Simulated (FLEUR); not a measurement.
## MnSb: a list in the functional

How far do the magnetic results of MnSb hang on the functional?

Method: several functionals; all-electron FLAPW, Dirac cores, scalar-relativistic bands, in FLEUR MaX-R8.1.

Report form: the programs' logs are mostly left out.

The database entry behind the starting cell differs from later determinations by our own check (a about 0.5 % long), so it need not match the best structure at ambient conditions.

## (1) Starting point

Symmetry: P6_3/mmc, No. 194, hexagonal system. The conventional cell has a = 4.150 Å, b = 4.150 Å, c = 5.780 Å, α = 90.00°, β = 90.00°, γ = 120.00°. Nearest to Mn lie 6 Sb at 2.80 Å and 2 Mn at 2.89 Å. Sb has 6 Mn at 2.80 Å nearest. Farther neighbours are not listed.

As a file:

```xyz
4
Lattice="4.1500 0.0000 0.0000 -2.0750 3.5940 0.0000 0.0000 0.0000 5.7800" Properties=species:S:1:pos:R:3 pbc="T T T"
Mn    0.0000    0.0000    0.0000
Mn    0.0000    0.0000    2.8900
Sb    0.0000    2.3960    1.4450
Sb    2.0750    1.1980    4.3350
```

## (2) Set 1 (LDA (VWN)), start ferro ++

Each set takes another functional on the same cell and mesh.

inpgen writes inp.xml from crystal.txt; cutoffs, mixing, functional, smearing and local orbitals are then set in the file. The k list default-1 (kpts.xml, not shown) is a Γ-centred 8×8×8 mesh; where the ranks do not divide the number of points, some are split in two of half the weight.

The input, inp.xml:

```
<?xml version="1.0" encoding="UTF-8" standalone="no"?>
<fleurInput fleurInputVersion="0.39">
   <comment>
      MnSb
   </comment>
   <calculationSetup>
      <cutoffs Kmax="3.6" Gmax="10.8" GmaxXC="10.8" numbands="0"/>
      <scfLoop itmax="90" minDistance="0.00002" maxIterBroyd="15" imix="Anderson" alpha="0.05" precondParam="0.0" spinf="2.0" sdNocoIR="T"/>
      <coreElectrons ctail="T" frcor="F" kcrel="0" coretail_lmax="0"/>
      <xcFunctional name="vwn" relativisticCorrections="F"/>
      <magnetism jspins="2"/>
      <soc l_soc="F" theta="0.0" phi="0.0" spav="F"/>
      <expertModes spex="0" secvar="F"/>
      <geometryOptimization l_f="F" forcealpha="1.0" forcemix="BFGS" epsdisp="0.00001" epsforce="0.00001"/>
      <ldaU l_linMix="F" mixParam="0.05" spinf="1.0"/>
   </calculationSetup>
   <cell>
      <bzIntegration valenceElectrons="60.0" mode="hist" fermiSmearingEnergy="0.00293995">
         <kPointListSelection listName="default-1"/>
         <xi:include xmlns:xi="http://www.w3.org/2001/XInclude" href="kpts.xml"> </xi:include>
      </bzIntegration>
      <xi:include xmlns:xi="http://www.w3.org/2001/XInclude" href="sym.xml"> </xi:include>
      <bulkLattice scale="1.0">
         <bravaisMatrix>
            <row-1>    7.8423634170900005     0.0000000000000000     0.0000000000000000</row-1>
            <row-2>   -3.9211817085450003     6.7916859448994336     0.0000000000000000</row-2>
            <row-3>    0.0000000000000000     0.0000000000000000    10.9226170001879996</row-3>
         </bravaisMatrix>
      </bulkLattice>
   </cell>
   <atomSpecies>
      <species name="Manganese 3.500" element="Mn" atomicNumber="25">
         <mtSphere radius="2.58" gridPoints="853" logIncrement="0.014"/>
         <atomicCutoffs lmax="10" lnonsphr="8"/>
         <electronConfig flipSpins="F">
            <coreConfig>(1s1/2) (2s1/2) (2p1/2) (2p3/2)</coreConfig>
            <valenceConfig>(3s1/2) (3p1/2) (3p3/2) (4s1/2) (3d3/2) (3d5/2)</valenceConfig>
            <stateOccupation state="(3d3/2)" spinUp="1.25" spinDown="0.75"/>
            <stateOccupation state="(3d5/2)" spinUp="3.0" spinDown="0.0"/>
         </electronConfig>
         <energyParameters s="4" p="4" d="3" f="4"/>
         <lo type="SCLO" l="0" n="3" eDeriv="0"/>
         <lo type="SCLO" l="1" n="3" eDeriv="0"/>
      </species>
      <species name="Antimony (Sb)" element="Sb" atomicNumber="51">
         <mtSphere radius="2.58" gridPoints="853" logIncrement="0.015"/>
         <atomicCutoffs lmax="10" lnonsphr="8"/>
         <electronConfig flipSpins="F">
            <coreConfig>(1s1/2) (2s1/2) (2p1/2) (2p3/2) (3s1/2) (3p1/2) (3p3/2) (4s1/2) (3d3/2) (3d5/2) (4p1/2) (4p3/2)</coreConfig>
            <valenceConfig>(5s1/2) (4d3/2) (4d5/2) (5p1/2) (5p3/2)</valenceConfig>
            <stateOccupation state="(5p1/2)" spinUp="0.500000" spinDown="0.500000"/>
            <stateOccupation state="(5p3/2)" spinUp="1.000000" spinDown="1.000000"/>
         </electronConfig>
         <energyParameters s="5" p="5" d="5" f="4"/>
         <lo type="SCLO" l="2" n="4" eDeriv="0"/>
      </species>
   </atomSpecies>
   <atomGroups>
      <atomGroup species="Manganese 3.500">
         <relPos label="                   1">.0000000000 .0000000000 .0000000000</relPos>
         <relPos label="                   2">.0000000000 .0000000000 1.000/2.000</relPos>
         <force calculate="T" relaxXYZ="TTT"/>
      </atomGroup>
      <atomGroup species="Antimony (Sb)">
         <relPos label="                   3">1.000/3.000 -1.000/3.000 1.000/4.000</relPos>
         <relPos label="                   4">-1.000/3.000 1.000/3.000 -1.000/4.000</relPos>
         <force calculate="T" relaxXYZ="TTT"/>
      </atomGroup>
   </atomGroups>
   <output dos="F" band="F" slice="F">
      <bandDOS minEnergy="-.5*Htr" maxEnergy="0.5*Htr" sigma="0.015" storeEVData="T"/>
      <plotting iplot="0" polar="F">
         <plot TwoD="T" vec1="  1.0  0.0  0.0" vec2="  0.0  1.0  0.0" vec3="  0.0  0.0  1.0" zero="  0.0  0.0  0.0" file="plot"/>
      </plotting>
      <moessbauerParams electricFieldGradient="F" isomerShift="F" coreHyperfine="F" valenceHyperfine="F"/>
   </output>
</fleurInput>
```

The input, crystal.txt:

```
MnSb
&input film=F cartesian=F /
4.15000000000  0.00000000000  0.00000000000
-2.07500000000  3.59400542570  0.00000000000
0.00000000000  0.00000000000  5.78000000000
1.8897261246
1.0 1.0 1.0

4
25 0.00000000000  0.00000000000  0.00000000000 : 3.500
25 0.00000000000  0.00000000000  0.50000000000 : 3.500
51 0.33333333333  0.66666666667  0.25000000000
51 0.66666666667  0.33333333333  0.75000000000

&kpt div1=8 div2=8 div3=8 gamma=T /
```

Launch:

```sh
$ OMP_NUM_THREADS=1 inpgen -f crystal.txt > inpgen.log  # inp.xml is then edited as shown
$ OMP_NUM_THREADS=1 mpirun -n 8 fleur_MPI > fleur.log
```

Elapsed: 37 s, on 8 MPI ranks of Arm Neoverse V2, shared host; peak memory 0.52 GiB; 4.9 min of CPU time.

Spin moment in the muffin-tin sphere by atom:

| atom | spin moment in the muffin-tin sphere (μB) |
| --- | --- |
| Mn1 | 3.36 |
| Mn2 | 3.36 |
| Sb3 | -0.13 |
| Sb4 | -0.13 |

Numbers from this step:

| Quantity | Value |
| --- | --- |
| free energy | -415503.6910 eV |
| program's band gap on this mesh (in a metal only a level spacing) | 0.001954 eV |
| magnetization | 6.512 μB |
| final state | ferromagnetic, with opposed induced moments |

After 20 cycles the largest moment stands at 3.36 μB.

## (3) Set 1 (LDA (VWN)), start antiferro +-

The second start gives the energy difference between the two end states, the quantity that is followed from set to set.

Changes to inp.xml since step 2:

```diff
@@ -44,2 +44,15 @@
       </species>
+      <species name="Manganese -3.500" element="Mn" atomicNumber="25">
+         <mtSphere radius="2.58" gridPoints="853" logIncrement="0.014"/>
+         <atomicCutoffs lmax="10" lnonsphr="8"/>
+         <electronConfig flipSpins="F">
+            <coreConfig>(1s1/2) (2s1/2) (2p1/2) (2p3/2)</coreConfig>
+            <valenceConfig>(3s1/2) (3p1/2) (3p3/2) (4s1/2) (3d3/2) (3d5/2)</valenceConfig>
+            <stateOccupation state="(3d3/2)" spinUp="0.75" spinDown="1.25"/>
+            <stateOccupation state="(3d5/2)" spinUp="0.0" spinDown="3.0"/>
+         </electronConfig>
+         <energyParameters s="4" p="4" d="3" f="4"/>
+         <lo type="SCLO" l="0" n="3" eDeriv="0"/>
+         <lo type="SCLO" l="1" n="3" eDeriv="0"/>
+      </species>
       <species name="Antimony (Sb)" element="Sb" atomicNumber="51">
@@ -60,2 +73,5 @@
          <relPos label="                   1">.0000000000 .0000000000 .0000000000</relPos>
+         <force calculate="T" relaxXYZ="TTT"/>
+      </atomGroup>
+      <atomGroup species="Manganese -3.500">
          <relPos label="                   2">.0000000000 .0000000000 1.000/2.000</relPos>
```

Changes to crystal.txt since step 2:

```diff
@@ -10,3 +10,3 @@
 25 0.00000000000  0.00000000000  0.00000000000 : 3.500
-25 0.00000000000  0.00000000000  0.50000000000 : 3.500
+25 0.00000000000  0.00000000000  0.50000000000 : -3.500
 51 0.33333333333  0.66666666667  0.25000000000
```

The job ended after 50 s (8 MPI ranks; peak memory 0.64 GiB).

Spin moment in the muffin-tin sphere by atom:

| atom | spin moment in the muffin-tin sphere (μB) |
| --- | --- |
| Mn1 | 3.28 |
| Mn2 | -3.28 |
| Sb3 | 0.00 |
| Sb4 | 0.00 |

Numbers from this step:

```
free energy                                                       : -415503.4903 eV
program's band gap on this mesh (in a metal only a level spacing) : 0.005197 eV
magnetization                                                     : 0 μB
final state                                                       : antiferromagnetic
```

This start lies +100.3 meV a seeded atom from the first; its largest moment is 3.28 μB.

## (4) Set 2 (PBE), start ferro ++

Changes to inp.xml since step 3:

```diff
@@ -9,3 +9,3 @@
       <coreElectrons ctail="T" frcor="F" kcrel="0" coretail_lmax="0"/>
-      <xcFunctional name="vwn" relativisticCorrections="F"/>
+      <xcFunctional name="pbe" relativisticCorrections="F"/>
       <magnetism jspins="2"/>
@@ -44,15 +44,2 @@
       </species>
-      <species name="Manganese -3.500" element="Mn" atomicNumber="25">
-         <mtSphere radius="2.58" gridPoints="853" logIncrement="0.014"/>
-         <atomicCutoffs lmax="10" lnonsphr="8"/>
-         <electronConfig flipSpins="F">
-            <coreConfig>(1s1/2) (2s1/2) (2p1/2) (2p3/2)</coreConfig>
-            <valenceConfig>(3s1/2) (3p1/2) (3p3/2) (4s1/2) (3d3/2) (3d5/2)</valenceConfig>
-            <stateOccupation state="(3d3/2)" spinUp="0.75" spinDown="1.25"/>
-            <stateOccupation state="(3d5/2)" spinUp="0.0" spinDown="3.0"/>
-         </electronConfig>
-         <energyParameters s="4" p="4" d="3" f="4"/>
-         <lo type="SCLO" l="0" n="3" eDeriv="0"/>
-         <lo type="SCLO" l="1" n="3" eDeriv="0"/>
-      </species>
       <species name="Antimony (Sb)" element="Sb" atomicNumber="51">
@@ -73,5 +60,2 @@
          <relPos label="                   1">.0000000000 .0000000000 .0000000000</relPos>
-         <force calculate="T" relaxXYZ="TTT"/>
-      </atomGroup>
-      <atomGroup species="Manganese -3.500">
          <relPos label="                   2">.0000000000 .0000000000 1.000/2.000</relPos>
```

Changes to crystal.txt since step 3:

```diff
@@ -10,3 +10,3 @@
 25 0.00000000000  0.00000000000  0.00000000000 : 3.500
-25 0.00000000000  0.00000000000  0.50000000000 : -3.500
+25 0.00000000000  0.00000000000  0.50000000000 : 3.500
 51 0.33333333333  0.66666666667  0.25000000000
```

Elapsed: 40 s, on 8 MPI ranks; peak memory 0.52 GiB; 5.3 min of CPU time.

Read from the output:

```
free energy                                                       : -415915.1451 eV
program's band gap on this mesh (in a metal only a level spacing) : 0.01914 eV
magnetization                                                     : 6.701 μB
final state                                                       : ferromagnetic, with opposed induced moments
largest moment                                                    : 3.493 μB
```

The largest moment moves by +0.14 μB from set 1, at 1.1 times its CPU time.

## (5) Set 2 (PBE), start antiferro +-

Changes to inp.xml since step 4:

```diff
@@ -44,2 +44,15 @@
       </species>
+      <species name="Manganese -3.500" element="Mn" atomicNumber="25">
+         <mtSphere radius="2.58" gridPoints="853" logIncrement="0.014"/>
+         <atomicCutoffs lmax="10" lnonsphr="8"/>
+         <electronConfig flipSpins="F">
+            <coreConfig>(1s1/2) (2s1/2) (2p1/2) (2p3/2)</coreConfig>
+            <valenceConfig>(3s1/2) (3p1/2) (3p3/2) (4s1/2) (3d3/2) (3d5/2)</valenceConfig>
+            <stateOccupation state="(3d3/2)" spinUp="0.75" spinDown="1.25"/>
+            <stateOccupation state="(3d5/2)" spinUp="0.0" spinDown="3.0"/>
+         </electronConfig>
+         <energyParameters s="4" p="4" d="3" f="4"/>
+         <lo type="SCLO" l="0" n="3" eDeriv="0"/>
+         <lo type="SCLO" l="1" n="3" eDeriv="0"/>
+      </species>
       <species name="Antimony (Sb)" element="Sb" atomicNumber="51">
@@ -60,2 +73,5 @@
          <relPos label="                   1">.0000000000 .0000000000 .0000000000</relPos>
+         <force calculate="T" relaxXYZ="TTT"/>
+      </atomGroup>
+      <atomGroup species="Manganese -3.500">
          <relPos label="                   2">.0000000000 .0000000000 1.000/2.000</relPos>
```

Changes to crystal.txt since step 4:

```diff
@@ -10,3 +10,3 @@
 25 0.00000000000  0.00000000000  0.00000000000 : 3.500
-25 0.00000000000  0.00000000000  0.50000000000 : 3.500
+25 0.00000000000  0.00000000000  0.50000000000 : -3.500
 51 0.33333333333  0.66666666667  0.25000000000
```

Wall time 64 s (8 MPI ranks); peak memory 0.63 GiB.

This step gave:

* free energy: -415914.9326 eV
* magnetization: 0 μB
* final state: antiferromagnetic
* largest moment: 3.429 μB

This start lies +106.3 meV a seeded atom from the first, a change of +5.9 meV since set 1; its largest moment is 3.43 μB.

## (6) Set 3 (PBEsol), start ferro ++

Changes to inp.xml since step 5:

```diff
@@ -9,3 +9,3 @@
       <coreElectrons ctail="T" frcor="F" kcrel="0" coretail_lmax="0"/>
-      <xcFunctional name="pbe" relativisticCorrections="F"/>
+      <xcFunctional name="PBEs" relativisticCorrections="F"/>
       <magnetism jspins="2"/>
@@ -44,15 +44,2 @@
       </species>
-      <species name="Manganese -3.500" element="Mn" atomicNumber="25">
-         <mtSphere radius="2.58" gridPoints="853" logIncrement="0.014"/>
-         <atomicCutoffs lmax="10" lnonsphr="8"/>
-         <electronConfig flipSpins="F">
-            <coreConfig>(1s1/2) (2s1/2) (2p1/2) (2p3/2)</coreConfig>
-            <valenceConfig>(3s1/2) (3p1/2) (3p3/2) (4s1/2) (3d3/2) (3d5/2)</valenceConfig>
-            <stateOccupation state="(3d3/2)" spinUp="0.75" spinDown="1.25"/>
-            <stateOccupation state="(3d5/2)" spinUp="0.0" spinDown="3.0"/>
-         </electronConfig>
-         <energyParameters s="4" p="4" d="3" f="4"/>
-         <lo type="SCLO" l="0" n="3" eDeriv="0"/>
-         <lo type="SCLO" l="1" n="3" eDeriv="0"/>
-      </species>
       <species name="Antimony (Sb)" element="Sb" atomicNumber="51">
@@ -73,5 +60,2 @@
          <relPos label="                   1">.0000000000 .0000000000 .0000000000</relPos>
-         <force calculate="T" relaxXYZ="TTT"/>
-      </atomGroup>
-      <atomGroup species="Manganese -3.500">
          <relPos label="                   2">.0000000000 .0000000000 1.000/2.000</relPos>
```

Changes to crystal.txt since step 5:

```diff
@@ -10,3 +10,3 @@
 25 0.00000000000  0.00000000000  0.00000000000 : 3.500
-25 0.00000000000  0.00000000000  0.50000000000 : -3.500
+25 0.00000000000  0.00000000000  0.50000000000 : 3.500
 51 0.33333333333  0.66666666667  0.25000000000
```

Run time: 40 s. Hardware: 8 MPI ranks; peak memory 0.52 GiB; 5.3 min of CPU time.

Read from the output:

* free energy: -415701.7912 eV
* program's band gap on this mesh (in a metal only a level spacing): 0.01121 eV
* magnetization: 6.691 μB
* final state: ferromagnetic, with opposed induced moments
* largest moment: 3.475 μB

The largest moment moves by -0.02 μB from set 2, at 1.0 times its CPU time.

## (7) Set 3 (PBEsol), start antiferro +-

Changes to inp.xml since step 6:

```diff
@@ -44,2 +44,15 @@
       </species>
+      <species name="Manganese -3.500" element="Mn" atomicNumber="25">
+         <mtSphere radius="2.58" gridPoints="853" logIncrement="0.014"/>
+         <atomicCutoffs lmax="10" lnonsphr="8"/>
+         <electronConfig flipSpins="F">
+            <coreConfig>(1s1/2) (2s1/2) (2p1/2) (2p3/2)</coreConfig>
+            <valenceConfig>(3s1/2) (3p1/2) (3p3/2) (4s1/2) (3d3/2) (3d5/2)</valenceConfig>
+            <stateOccupation state="(3d3/2)" spinUp="0.75" spinDown="1.25"/>
+            <stateOccupation state="(3d5/2)" spinUp="0.0" spinDown="3.0"/>
+         </electronConfig>
+         <energyParameters s="4" p="4" d="3" f="4"/>
+         <lo type="SCLO" l="0" n="3" eDeriv="0"/>
+         <lo type="SCLO" l="1" n="3" eDeriv="0"/>
+      </species>
       <species name="Antimony (Sb)" element="Sb" atomicNumber="51">
@@ -60,2 +73,5 @@
          <relPos label="                   1">.0000000000 .0000000000 .0000000000</relPos>
+         <force calculate="T" relaxXYZ="TTT"/>
+      </atomGroup>
+      <atomGroup species="Manganese -3.500">
          <relPos label="                   2">.0000000000 .0000000000 1.000/2.000</relPos>
```

Changes to crystal.txt since step 6:

```diff
@@ -10,3 +10,3 @@
 25 0.00000000000  0.00000000000  0.00000000000 : 3.500
-25 0.00000000000  0.00000000000  0.50000000000 : 3.500
+25 0.00000000000  0.00000000000  0.50000000000 : -3.500
 51 0.33333333333  0.66666666667  0.25000000000
```

Elapsed: 55 s, on 8 MPI ranks; peak memory 0.63 GiB.

Numbers from this step:

| Quantity | Value |
| --- | --- |
| free energy | -415701.5783 eV |
| program's band gap on this mesh (in a metal only a level spacing) | 0 eV |
| magnetization | 0 μB |
| final state | antiferromagnetic |
| largest moment | 3.419 μB |

This start lies +106.5 meV a seeded atom from the first, a change of +0.2 meV since set 2; its largest moment is 3.42 μB.

## (8) Set 4 (revPBE), start ferro ++

Changes to inp.xml since step 7:

```diff
@@ -9,3 +9,3 @@
       <coreElectrons ctail="T" frcor="F" kcrel="0" coretail_lmax="0"/>
-      <xcFunctional name="PBEs" relativisticCorrections="F"/>
+      <xcFunctional name="rpbe" relativisticCorrections="F"/>
       <magnetism jspins="2"/>
@@ -44,15 +44,2 @@
       </species>
-      <species name="Manganese -3.500" element="Mn" atomicNumber="25">
-         <mtSphere radius="2.58" gridPoints="853" logIncrement="0.014"/>
-         <atomicCutoffs lmax="10" lnonsphr="8"/>
-         <electronConfig flipSpins="F">
-            <coreConfig>(1s1/2) (2s1/2) (2p1/2) (2p3/2)</coreConfig>
-            <valenceConfig>(3s1/2) (3p1/2) (3p3/2) (4s1/2) (3d3/2) (3d5/2)</valenceConfig>
-            <stateOccupation state="(3d3/2)" spinUp="0.75" spinDown="1.25"/>
-            <stateOccupation state="(3d5/2)" spinUp="0.0" spinDown="3.0"/>
-         </electronConfig>
-         <energyParameters s="4" p="4" d="3" f="4"/>
-         <lo type="SCLO" l="0" n="3" eDeriv="0"/>
-         <lo type="SCLO" l="1" n="3" eDeriv="0"/>
-      </species>
       <species name="Antimony (Sb)" element="Sb" atomicNumber="51">
@@ -73,5 +60,2 @@
          <relPos label="                   1">.0000000000 .0000000000 .0000000000</relPos>
-         <force calculate="T" relaxXYZ="TTT"/>
-      </atomGroup>
-      <atomGroup species="Manganese -3.500">
          <relPos label="                   2">.0000000000 .0000000000 1.000/2.000</relPos>
```

Changes to crystal.txt since step 7:

```diff
@@ -10,3 +10,3 @@
 25 0.00000000000  0.00000000000  0.00000000000 : 3.500
-25 0.00000000000  0.00000000000  0.50000000000 : -3.500
+25 0.00000000000  0.00000000000  0.50000000000 : 3.500
 51 0.33333333333  0.66666666667  0.25000000000
```

Elapsed: 40 s, on 8 MPI ranks; peak memory 0.51 GiB; 5.3 min of CPU time.

Numbers from this step:

```
free energy                                                       : -415934.3430 eV
program's band gap on this mesh (in a metal only a level spacing) : 0.01272 eV
magnetization                                                     : 6.764 μB
final state                                                       : ferromagnetic, with opposed induced moments
largest moment                                                    : 3.534 μB
```

The largest moment moves by +0.06 μB from set 3, at 0.99 times its CPU time.

(Continued in part 2 of 2.)

[Logs and program files are shortened in this print: banners, set-up blocks, solver, clock and traceback lines can be left out without a mark of their own.]

[Logs are printed without paths, hosts, clocks, repeated set-up lines and the standing remarks that a program may print on its own settings, such as how far it seeks lower states.]

[Hosts, paths, dates, database ids (printed as entryN), source tags and the programs' standing remarks are cut or masked in the printed files.]

[Where a cell is said to come from a database of computed structures, the database is the Materials Project.]
